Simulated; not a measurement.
# G0W0 on several functionals: SiO2 (I-42d)

How much of the starting functional survives in the G0W0 gap of SiO2 (I-42d)?

Main program and level: unnamed code; G0W0 on several functionals, plane waves, PAW.

In doubt: masses and optical values from hybrid runs of this build are listed as unsure (steps 3, 4), which bears on the screening that GW takes from such a start.

## Step 1: The starting structure

The structure is tetragonal, space group I-42d (No. 122). The conventional cell has a = 4.748 Å, b = 4.748 Å, c = 7.488 Å, α = 90.00°, β = 90.00°, γ = 90.00°. Nearest to Si lie 4 O at 1.62 Å. Nearest to O lie 2 Si at 1.62 Å. Farther neighbours and most contacts between anions are not listed.

The cell and positions come from the Crystallography Open Database and are kept as given unless a step says otherwise.

## Step 2: G0W0 on LDA

Now the one-shot GW correction: screening in the RPA, then the self-energy of the levels asked for. This step takes hard PAW files.

This step: G0W0 on LDA, plane waves, PAW.

Input file input.yaml:

```yaml
crystal:
  lattice:
    - [-2.37405, 2.37405, 3.744]
    - [2.37405, -2.37405, 3.744]
    - [2.37405, 2.37405, -3.744]
  atoms:
    - { symbol: Si, position: [0.0, 0.0, 0.0] }
    - { symbol: Si, position: [0.75, 0.25, 0.5] }
    - { symbol: O, position: [0.99838, 0.625, 0.87338] }
    - { symbol: O, position: [0.375, 0.24838, 0.37338] }
    - { symbol: O, position: [0.75162, 0.125, 0.12662] }
    - { symbol: O, position: [0.875, 0.00162, 0.62662] }
kpoints:
  mp_grid: { grid: [6, 6, 6] }
hamiltonian:
  xc: lda
  pseudopotentials: { kind: paw, source: dft }
scf:
  occupations: { method: fixed }
gw:
  n_empty_bands: 501
  ecut_chi: 190.0
  qp_bands: [v2, c2]
  qp_kpoints: band_edges
  screening: { model: contour_deformation }
```

On the command line:

```
dft run input.yaml --threads 4 --pin off --max-ram 138240MiB --backend cuda --events-out ev --progress --plain --runs-dir out --devices 1 --max-vram 26GiB
```

Numbers of over 12 decimals in the logs are rounded to 6 here.

The log of the run:

```text
GPUs: using 1 of 1 available (devices: 1).
Engine: dft, x86_64-unknown-linux-gnu
Pseudopotentials: kind: paw
Pseudopotential: Si, paw, valence charge 4, recommended cutoff 460 eV (normal), Si.paw
Pseudopotential: O, paw, valence charge 6, recommended cutoff 930 eV (normal), O.paw
Functional definition: SPW92
  exchange = slater_x
  correlation = pw_c
device memory: the entry about to start is reckoned to put 2.1 GiB on a device that reports 59.1 GiB free (of which the cap on the GPU budget leaves the run 26.0 GiB)
GPU FFT provider: cuFFT
GPU libraries: cuBLAS 13.8.2, cuFFT 12.4.0, cuSOLVER 12.3.4
Crystal: 6 atoms, lattice volume = 84.406 Å³
Basis set: ecut = 930 eV, 5431 PW (Γ)
Bands: 22, of which v1, the nominal top of the filled ones, is band 16 counted from 1 (15 counted from 0)
Symmetry: 8 space group operations
Space group: I-42d (ITA 122), of the structure as read, at distance tolerance 4.4e-5 Å
k-points: 30 of 216 (time reversal used)
Non-local potential: Si, projectors of the file, l = 0: 2, l = 1: 3, l = 2: 1
Non-local potential: O, projectors of the file, l = 0: 2, l = 1: 2, l = 2: 1
PAW form: soft (Blöchl's): semilocal exchange-correlation on the pseudo side does not see the compensation charge
PAW frozen core: Si, regenerated for the run's functional, and the local potential with it (the file was generated under x = pbe(κ = 0.804, μ = 0.219515), c = pbe(β = 0.066725))
PAW frozen core: O, regenerated for the run's functional, and the local potential with it (the file was generated under x = pbe(κ = 0.804, μ = 0.219515), c = pbe(β = 0.066725))
PAW one-centre angular grid: Si, 110 points (default); XC on 64 Gauss nodes
PAW one-centre angular grid: O, 110 points (default); XC on 64 Gauss nodes
Initial density: superposition of atomic densities (chi_scale 0.1, normalization cell, long waves kept (reshape's long-wave potential 0.00 eV rms))
Initial wavefunctions: pseudopotential atomic-orbital guess
GPU buffer pool allocated for 216000 grid points (all kernels)
GPU transforms: local potential and band sums: pruned to the plane-wave sphere, on 50×50×54
Functional: x = slater, c = lda
SCF iter   1: F=—  HF=-3448.475429 eV  |F-HF|=—  |Δ(HF+E_count)|=         —  Δρ=1.20e-1  dr2=1.06e1  ethr=3.10e-3  ⟨swp⟩=5.8  Hψ=3511  notcnv=0  defer=80
preconditioner: auto → none  [insulator: Δε(μ)=7.316 eV  Ē_g=17.707 eV  n_scr=14 (ndim 8)  ℏωp=22.9 eV  f_vac=0.102  ε∞_Penn≈2.7]
SCF iter   2: F=—  HF=-3445.710175 eV  |F-HF|=—  |Δ(HF+E_count)|=    2.77e0  Δρ=6.66e-2  dr2=1.66e0  ethr=3.10e-3  ⟨swp⟩=4.4  Hψ=1953  notcnv=0  defer=108
SCF iter   3: F=—  HF=-3445.249430 eV  |F-HF|=—  |Δ(HF+E_count)|=   4.61e-1  Δρ=1.95e-2  dr2=1.36e-1  ethr=3.10e-3  ⟨swp⟩=2.0  Hψ=1356  notcnv=0  defer=98
SCF iter   4: F=—  HF=-3445.227195 eV  |F-HF|=—  |Δ(HF+E_count)|=   2.22e-2  Δρ=1.38e-3  dr2=5.59e-4  ethr=4.26e-4  ⟨swp⟩=3.0  Hψ=1046  notcnv=0  defer=119
SCF iter   5: F=—  HF=-3445.227296 eV  |F-HF|=—  |Δ(HF+E_count)|=   1.01e-4  Δρ=2.30e-4  dr2=1.48e-5  ethr=1.75e-6  ⟨swp⟩=2.2  Hψ=1155  notcnv=0  defer=119
SCF iter   6: F=-3445.227296 eV  HF=-3445.227296 eV  |F-HF|=8.37e-9  |Δ(HF+E_count)|=   1.19e-9  Δρ=2.33e-5  dr2=8.15e-8  ethr=3.13e-10  ⟨swp⟩=13.3  Hψ=4506  notcnv=0
SCF 1 converged in 6 iterations: F = -3445.227296 eV  dr2 = 8.15e-8
  greatest PAW one-centre occupation: 0.511 electrons in one spin orbital (limit 2), on the O atom at site 3 (counted from 0), in its partial waves of l = 0
device memory: the entry about to start is reckoned to put 2.1 GiB (of the 2.3 GiB reckoned in all, the device holds 0.3 GiB already) on a device that reports 58.8 GiB free (of which the cap on the GPU budget leaves the run 25.7 GiB)
NSCF: frozen V_eff on 30 k-points, pencils in batches of 32, up to order 88
the band table was solved once the SCF had ended and its energy, with any forces and stress, was formed, with the checks that follow a solve (3637 applications of the Hamiltonian). They found nothing against the state; the energy, forces and stress were not computed again (output.eigenvalues in the input reference)
device memory: the entry about to start is reckoned to put 10.9 GiB on a device that reports 59.0 GiB free (of which the cap on the GPU budget leaves the run 26.0 GiB)
NSCF: frozen V_eff on 30 k-points
G₀W₀ screening: q 1/30
[... further progress lines ...]
device memory: the entry about to start is reckoned to put 0.7 GiB on a device that reports 69.9 GiB free (of which the cap on the GPU budget leaves the run 26.0 GiB)
NSCF: frozen V_eff on 1 k-points
device memory: the entry about to start is reckoned to put 0.7 GiB on a device that reports 69.9 GiB free (of which the cap on the GPU budget leaves the run 26.0 GiB)
NSCF: frozen V_eff on 1 k-points
device memory: the entry about to start is reckoned to put 0.8 GiB on a device that reports 69.9 GiB free (of which the cap on the GPU budget leaves the run 26.0 GiB)
NSCF: frozen V_eff on 1 k-points
SCF converged after 6 iterations
Free energy (F): -3445.227296 eV
Harris-Foulkes:  -3445.227296 eV  (|F-HF|=8.37e-9)
Internal energy: -3445.227296 eV  (E = F + TS)
E sigma→0 (E₀):  -3445.227296 eV
Fermi energy:    0.821737 eV
--- Per-component energies (eV) ---
  E_band       = -180.691911
  E_kinetic    = 1068.019900
  E_local      = -2613.010295  (includes V_loc(G=0)·N_el)
  E_nonlocal   = 396.497738
  E_hartree    = 802.684077
  E_xc         = -469.510684
  E_vxc        = -548.389086  (∫ρ·V_xc dr)
  E_paw        = -1501.764557  (= ΣΔE_a)
  E_vpaw       = -89.176037  (= ΣTr[D̂ρ^β])
  E_aug_tail   = 0.000075  (compensation charges beyond the density's cutoff)
  E_ewald      = -1128.700283
  E_core_change = 0.556735  (= ΣΔE_core)
  E_smearing   = -0.000000  (= −TS)
  E_closure    = -0.000000  (closes the sum)
  Σ components = -3445.227296   (vs F -3445.227296, Δ=0.00e0)
--- Band table (eV; the first three rows and the last of 30) ---
  k-point 0: bands = [... 12 lower, -0.5049, -0.2160, 0.8217, 0.8217, 6.6473, 9.2731, 11.9197, 11.9197, ... 2 higher]
  k-point 1: bands = [... 12 lower, -0.5184, -0.0502, 0.7714, 0.7764, 7.2847, 9.7007, 11.0893, 11.6889, ... 2 higher]
  k-point 2: bands = [... 12 lower, -0.3111, 0.1625, 0.6572, 0.6716, 8.7148, 10.5776, 10.5896, 10.9830, ... 2 higher]
  k-point 29: bands = [... 12 lower, -0.6819, -0.6819, 0.7184, 0.7184, 9.6194, 9.6194, 10.2925, 10.2925, ... 2 higher]
--- G₀W₀: contour deformation, 6 samples at zero and on the imaginary axis and 3 off it, 216 q-points, 501 empty bands' worth ---
  eigenvalues of the whole cell's RPA ε∞ on this k-mesh (on a slab, of 1 + 4πα/V) = 2.2389, 2.2389, 2.2953; static W/v taken at q = 0 is 0.442991
  bands read: the sum over 517 bands ends inside a degenerate multiplet in 5 slots, whose members it reads at an even weight; the widest, k=3: bands 517 to 518 (counted from 1) at 1/2 each
  gw.qp_kpoints: band_edges: 30 of 30 stored k-points solved, in 1 pass; an edge of the gap read off the rows below is read off those points alone
    ik  band        ε_KS         Σx   Σc(E_QP)       V_xc       Z   E_QP_lin       E_QP  E_QP is
     0    15      0.8217   -26.3202     3.9007   -20.5019  0.7998    -1.1287    -1.0958  root
     0    16      0.8217   -26.3202     3.9007   -20.5019  0.7998    -1.1287    -1.0958  root
     0    17      6.6473    -7.1591    -3.3549   -11.9548  0.8673     8.0987     8.0881  root
     0    18      9.2731    -5.4667    -3.9199   -11.1421  0.8625    11.0475    11.0286  root
     1    15      0.7714   -26.3269     3.9013   -20.5111  0.7996    -1.1758    -1.1430  root
     1    16      0.7764   -26.3104     3.9105   -20.4800  0.7995    -1.1765    -1.1434  root
     1    17      7.2847    -7.6515    -3.3922   -12.5443  0.8628     8.7974     8.7853  root
     1    18      9.7007    -5.7061    -4.0047   -11.5182  0.8593    11.5290    11.5081  root
     2    15      0.6572   -26.3404     3.9272   -20.4887  0.7991    -1.3007    -1.2672  root
     2    16      0.6716   -26.4495     3.9028   -20.6404  0.7993    -1.2672    -1.2347  root
     2    17      8.7148    -8.2012    -3.5766   -13.4305  0.8544    10.3840    10.3675  root
     2    18     10.5776    -7.7580    -4.2791   -14.0425  0.8519    12.6106    12.5830  root
     3    15      0.5894   -26.5361     3.9060   -20.7228  0.7992    -1.3503    -1.3177  root
     3    16      0.5894   -26.5361     3.9060   -20.7228  0.7992    -1.3503    -1.3177  root
     3    17     10.0697    -7.5917    -3.8077   -13.1648  0.8511    11.8561    11.8351  root
     3    18     10.0697    -7.5917    -3.8077   -13.1648  0.8511    11.8561    11.8351  root
     4    15      0.7770   -26.2542     3.9015   -20.4323  0.7997    -1.1765    -1.1434  root
     4    16      0.7856   -26.3432     3.9060   -20.5210  0.7995    -1.1634    -1.1305  root
     4    17      7.1027    -7.4839    -3.3785   -12.3425  0.8643     8.5944     8.5828  root
     4    18      9.5497    -5.6711    -3.9534   -11.4063  0.8603    11.3514    11.3314  root
     5    15      0.6591   -26.3652     3.9127   -20.5379  0.7991    -1.2885    -1.2554  root
     5    16      0.7169   -26.2265     3.9099   -20.3928  0.7996    -1.2402    -1.2068  root
     5    17      8.1372    -7.9896    -3.5099   -13.0927  0.8579     9.7450     9.7304  root
     5    18     10.2378    -5.9462    -4.0491   -11.8357  0.8562    12.1009    12.0782  root
[...]
28    15      0.6307   -26.3060     3.9151   -20.4770  0.7990    -1.3164    -1.2832  root
    28    16      0.6307   -26.3060     3.9151   -20.4770  0.7990    -1.3164    -1.2832  root
    28    17      9.9011    -7.7665    -3.8443   -13.3985  0.8506    11.7102    11.6888  root
    28    18      9.9011    -7.7665    -3.8443   -13.3985  0.8506    11.7102    11.6888  root
    29    15      0.7184   -26.4136     3.9028   -20.6091  0.7993    -1.2157    -1.1833  root
    29    16      0.7184   -26.4136     3.9028   -20.6091  0.7993    -1.2157    -1.1833  root
    29    17      9.6194    -7.3861    -3.6377   -12.7007  0.8540    11.3143    11.2962  root
    29    18      9.6194    -7.3861    -3.6377   -12.7007  0.8540    11.3143    11.2962  root
```

Run time: 3.1 min. Hardware: 1 × NVIDIA H100 80GB HBM3 (shared by 3 runs) with 4 threads of AMD EPYC 7R13 (Zen 3), shared host; peak memory 4.1 GiB.

Reading the cycles: dr2 is the Hartree energy of the density residual (eV), the measure of convergence; HF is the Harris–Foulkes estimate of the energy, which meets the free energy F at convergence.

Numbers from this step:

```yaml
bands_summed: 517
rpa_eps_infinity_on_this_mesh_eigenvalues: 2.239, 2.239, 2.295
plane_waves_in_the_screening_matrix: 501
q_points_in_the_mesh: 216
g0w0_gap_on_the_mesh: 9.184 eV
k_of_the_valence_top: 0, 0, 0
k_of_the_conduction_bottom: 0, 0, 0
starting_gap_on_the_mesh: 5.826 eV
z_at_the_valence_top: 0.7998
z_at_the_conduction_bottom: 0.8673
least_direct_g0w0_gap_on_the_computed_points: 9.184 eV
```

The gap on the mesh goes from 5.83 eV to 9.18 eV, a correction of +3.36 eV. Between the two edge states, bare exchange in place of the xc potential would open the gap by 10.61 eV, and correlation takes back 7.26 eV.

## Step 3: G0W0 on HSE06

The same correction from a different start measures what one shot leaves open.

This step: G0W0 on HSE06, plane waves, PAW.

input.yaml: that of step 2 with these lines changed.

```diff
@@ -15,3 +15,3 @@
 hamiltonian:
-  xc: lda
+  xc: hse06
   pseudopotentials: { kind: paw, source: dft }
```

The log of the run:

```text
GPUs: using 1 of 1 available (devices: 1).
[...]
davidson cushion auto → on  (no smearing: the cushion is to keep the highest requested band from converging to the state above it; pin scf.eigensolver.cushion to override)
[...]
GPU FFT provider: cuFFT
GPU libraries: cuBLAS 13.8.2, cuFFT 12.4.0, cuSOLVER 12.3.4
Crystal: 6 atoms, lattice volume = 84.406 Å³
Basis set: ecut = 930 eV, 5431 PW (Γ)
Bands: 22, of which v1, the nominal top of the filled ones, is band 16 counted from 1 (15 counted from 0)
[... 1 set-up line as in the run before ...]
[...]
k-points: 30 of 216 (time reversal used)
[...]
GPU buffer pool allocated for 216000 grid points (all kernels)
[...]
SCF iter   1: F=—  HF=-3551.354598 eV  |F-HF|=—  |Δ(HF+E_count)|=         —  Δρ=1.27e-1  dr2=1.21e1  ethr=1.00e-1  ⟨swp⟩=4.9  Hψ=2396  notcnv=0
[...]
SCF iter   4: F=-3547.987419 eV  HF=-3547.987506 eV  |F-HF|=8.66e-5  |Δ(HF+E_count)|=   1.39e-2  Δρ=1.51e-3  dr2=8.31e-4  ethr=4.79e-4  ⟨swp⟩=3.0  Hψ=1618  notcnv=0
SCF 1 stopped early in 4 iterations: F = -3547.987419 eV  dr2 = 8.31e-4
[...]
GPU FFT provider: cuFFT
GPU libraries: cuBLAS 13.8.2, cuFFT 12.4.0, cuSOLVER 12.3.4
[...]
GPU buffer pool allocated for 216000 grid points (all kernels)
[...]
Free energy (F): -3548.614844 eV
Frozen-core exchange: fock
[...]
Internal energy: -3548.614844 eV  (E = F + TS)
E sigma→0 (E₀):  -3548.614844 eV
Fermi energy:    -0.192288 eV
[...]
--- Band table (eV; the first three rows and the last of 30) ---
  k-point 0: bands = [... 12 lower, -1.5235, -1.3029, -0.1923, -0.1923, 7.6838, 10.4678, 13.3032, 13.3032]
  k-point 1: bands = [... 12 lower, -1.5407, -1.0964, -0.2427, -0.2411, 8.3393, 10.9199, 12.4126, 13.0508]
  k-point 2: bands = [... 12 lower, -1.3639, -0.8731, -0.3662, -0.3445, 9.8395, 11.8637, 11.8667, 12.2464]
  k-point 29: bands = [... 12 lower, -1.7866, -1.7866, -0.2978, -0.2978, 10.7866, 10.7866, 11.5290, 11.5290]
  guard bands above this table: 2 of the run's 22 bands. The solve was not asked for them (output.publish_guard_bands: true or output.eigenvalues: true publishes all)
[...]
0    15     -0.1923   -26.4677     3.3895   -21.8055  0.8321    -1.4747    -1.4651  root
     0    16     -0.1923   -26.4677     3.3895   -21.8055  0.8321    -1.4747    -1.4651  root
     0    17      7.6838    -6.5963    -3.0276   -10.5029  0.8916     8.5655     8.5627  root
     0    18     10.4678    -5.0959    -3.4826    -9.6419  0.8874    11.5358    11.5312  root
     1    15     -0.2427   -26.4772     3.3883   -21.8191  0.8320    -1.5221    -1.5125  root
     1    16     -0.2411   -26.4523     3.3963   -21.7822  0.8319    -1.5245    -1.5149  root
     1    17      8.3393    -6.9705    -3.0545   -10.9514  0.8885     9.2688     9.2657  root
     1    18     10.9199    -5.3085    -3.5492    -9.9625  0.8850    12.0299    12.0247  root
[...]
29    15     -0.2978   -26.5430     3.3895   -21.8962  0.8318    -1.5645    -1.5551  root
    29    16     -0.2978   -26.5430     3.3895   -21.8962  0.8318    -1.5645    -1.5551  root
    29    17     10.7866    -6.6245    -3.2026   -10.8286  0.8823    11.7924    11.7882  root
    29    18     10.7866    -6.6245    -3.2026   -10.8286  0.8823    11.7924    11.7882  root
```

Run time: 5.2 min. Hardware: 1 × NVIDIA H100 80GB HBM3 (shared by 3 runs) with 4 threads; peak memory 5.2 GiB; 8.7 min of CPU time.

This step gave:

```
bands summed                                 : 517
RPA ε∞ on this mesh (eigenvalues)            : 1.983, 1.983, 2.021
plane waves in the screening matrix          : 501
q-points in the mesh                         : 216
G0W0 gap on the mesh                         : 10.03 eV
k of the valence top                         : 0, 0, 0
k of the conduction bottom                   : 0, 0, 0
starting gap on the mesh                     : 7.876 eV
Z at the valence top                         : 0.8321
Z at the conduction bottom                   : 0.8916
least direct G0W0 gap on the computed points : 10.03 eV
```

Against the run with 6×6×6 mesh, 501 empty bands, screening to 190 eV, hard PAW files on LDA, the gap moves by +0.84 eV, while the start moved by +2.05 eV.

## Step 4: G0W0 on PBE0

This step: G0W0 on PBE0, plane waves, PAW.

input.yaml: that of step 3 with these lines changed.

```diff
@@ -15,3 +15,3 @@
 hamiltonian:
-  xc: hse06
+  xc: pbe0
   pseudopotentials: { kind: paw, source: dft }
```

The log of the run:

```text
GPUs: using 1 of 1 available (devices: 1).
[...]
GPU FFT provider: cuFFT
GPU libraries: cuBLAS 13.8.2, cuFFT 12.4.0, cuSOLVER 12.3.4
Crystal: 6 atoms, lattice volume = 84.406 Å³
Basis set: ecut = 930 eV, 5431 PW (Γ)
Bands: 22, of which v1, the nominal top of the filled ones, is band 16 counted from 1 (15 counted from 0)
[... 1 set-up line as in the run before ...]
[...]
k-points: 30 of 216 (time reversal used)
[...]
1    17      8.7063    -6.9545    -2.9690   -10.5668  0.8938     9.3509     9.3496  root
     1    18     11.2984    -5.2966    -3.4496    -9.5679  0.8906    12.1226    12.1200  root
[...]
29    15     -0.7038   -26.5470     3.2590   -22.3094  0.8392    -1.6874    -1.6823  root
    29    16     -0.7038   -26.5470     3.2590   -22.3094  0.8392    -1.6874    -1.6823  root
    29    17     11.1632    -6.6038    -3.1071   -10.4264  0.8882    11.8807    11.8788  root
    29    18     11.1632    -6.6038    -3.1071   -10.4264  0.8882    11.8807    11.8788  root
[key lines of the parts left out:]
Free energy (F): -3549.297458 eV
Fermi energy:    -0.599436 eV
```

Wall time 5.4 min (1 × NVIDIA H100 80GB HBM3 (shared by 3 runs) with 4 threads); peak memory 4.9 GiB; 9.5 min of CPU time.

This step gave:

* bands summed: 517
* RPA ε∞ on this mesh (eigenvalues): 1.939, 1.939, 1.975
* plane waves in the screening matrix: 501
* G0W0 gap on the mesh: 10.24 eV
* k of the valence top: 0, 0, 0
* k of the conduction bottom: 0, 0, 0
* starting gap on the mesh: 8.645 eV
* least direct G0W0 gap on the computed points: 10.24 eV

Against the run with 6×6×6 mesh, 501 empty bands, screening to 190 eV, hard PAW files on HSE06, the gap moves by +0.21 eV, while the start moved by +0.77 eV.

## Step 5: The starts together

All on the 6×6×6 mesh with 501 empty bands and screening to 190 eV. Times are wall times on 1 × NVIDIA H100 80GB HBM3 (shared by 3 runs) with 4 threads of AMD EPYC 7R13 (Zen 3), shared host, good to a factor of about two.

| start | starting gap (eV) | shift (eV) | G0W0 gap (eV) | RPA ε∞ (harmonic mean) | Z (valence, conduction) | time |
| --- | --- | --- | --- | --- | --- | --- |
| LDA | 5.83 | +3.36 | 9.18 | 2.26 | 0.80, 0.87 | 3.1 min |
| HSE06 | 7.88 | +2.15 | 10.03 | 2.00 | 0.83, 0.89 | 5.2 min |
| PBE0 | 8.65 | +1.59 | 10.24 | 1.95 | 0.84, 0.90 | 5.4 min |

How the two edges are built up, in eV (the quasiparticle level is the starting level plus Σx plus Σc less Vxc):

| run | edge | start | Σx | Σc | Vxc | Z | QP |
| --- | --- | --- | --- | --- | --- | --- | --- |
| LDA | valence top | 0.82 | -26.32 | 3.90 | -20.50 | 0.80 | -1.10 |
| LDA | conduction bottom | 6.65 | -7.16 | -3.35 | -11.95 | 0.87 | 8.09 |
| HSE06 | valence top | -0.19 | -26.47 | 3.39 | -21.81 | 0.83 | -1.47 |
| HSE06 | conduction bottom | 7.68 | -6.60 | -3.03 | -10.50 | 0.89 | 8.56 |
| PBE0 | valence top | -0.60 | -26.47 | 3.26 | -22.22 | 0.84 | -1.59 |
| PBE0 | conduction bottom | 8.05 | -6.59 | -2.94 | -10.13 | 0.90 | 8.65 |

For a hybrid start, Vxc holds its share of exact exchange.

## Step 6: What came out

| Item | Value |
| --- | --- |
| G0W0@LDA | 9.18 eV (start 5.83 eV) |
| G0W0@HSE06 | 10.03 eV (start 7.88 eV) |
| G0W0@PBE0 | 10.24 eV (start 8.65 eV) |
| known limits | not at the basis limit |

In words: The starting gaps span 2.82 eV and the G0W0 gaps 1.05 eV. Between LDA and PBE0, 1.05 eV of the 2.82 eV survives, 37 %. PBE0 screens less than LDA (ε∞ 1.95 against 2.26). Of the 1.05 eV by which its G0W0 gap is higher, the correlation part gives +1.05 eV, and exchange with the one-particle terms, which follow the orbitals, +0.001 eV. The smallest correction, +1.59 eV, is on PBE0, the start nearest to reproducing itself. Bands and cutoff are finite, so the gap is not at the basis limit. The miss can reach some tenths of an eV and take either sign; the mesh is an error of its own.

[Paths, hosts, dates, memory and timing lines, banners, echoed tables and standing remarks are left out of the program output.]

[Logs are printed without paths, hosts, clocks, repeated set-up lines and the standing remarks that a program may print on its own settings, such as how far it seeks lower states.]

[Runs of the session that timed out or met a known fault of the program may be left out.]

[Cells called generated may have been cut or substituted from an entry of the Crystallography Open Database or the Materials Project.]

[Hosts, paths, dates, database ids (printed as entryN), source tags and the programs' standing remarks are cut or masked in the printed files.]
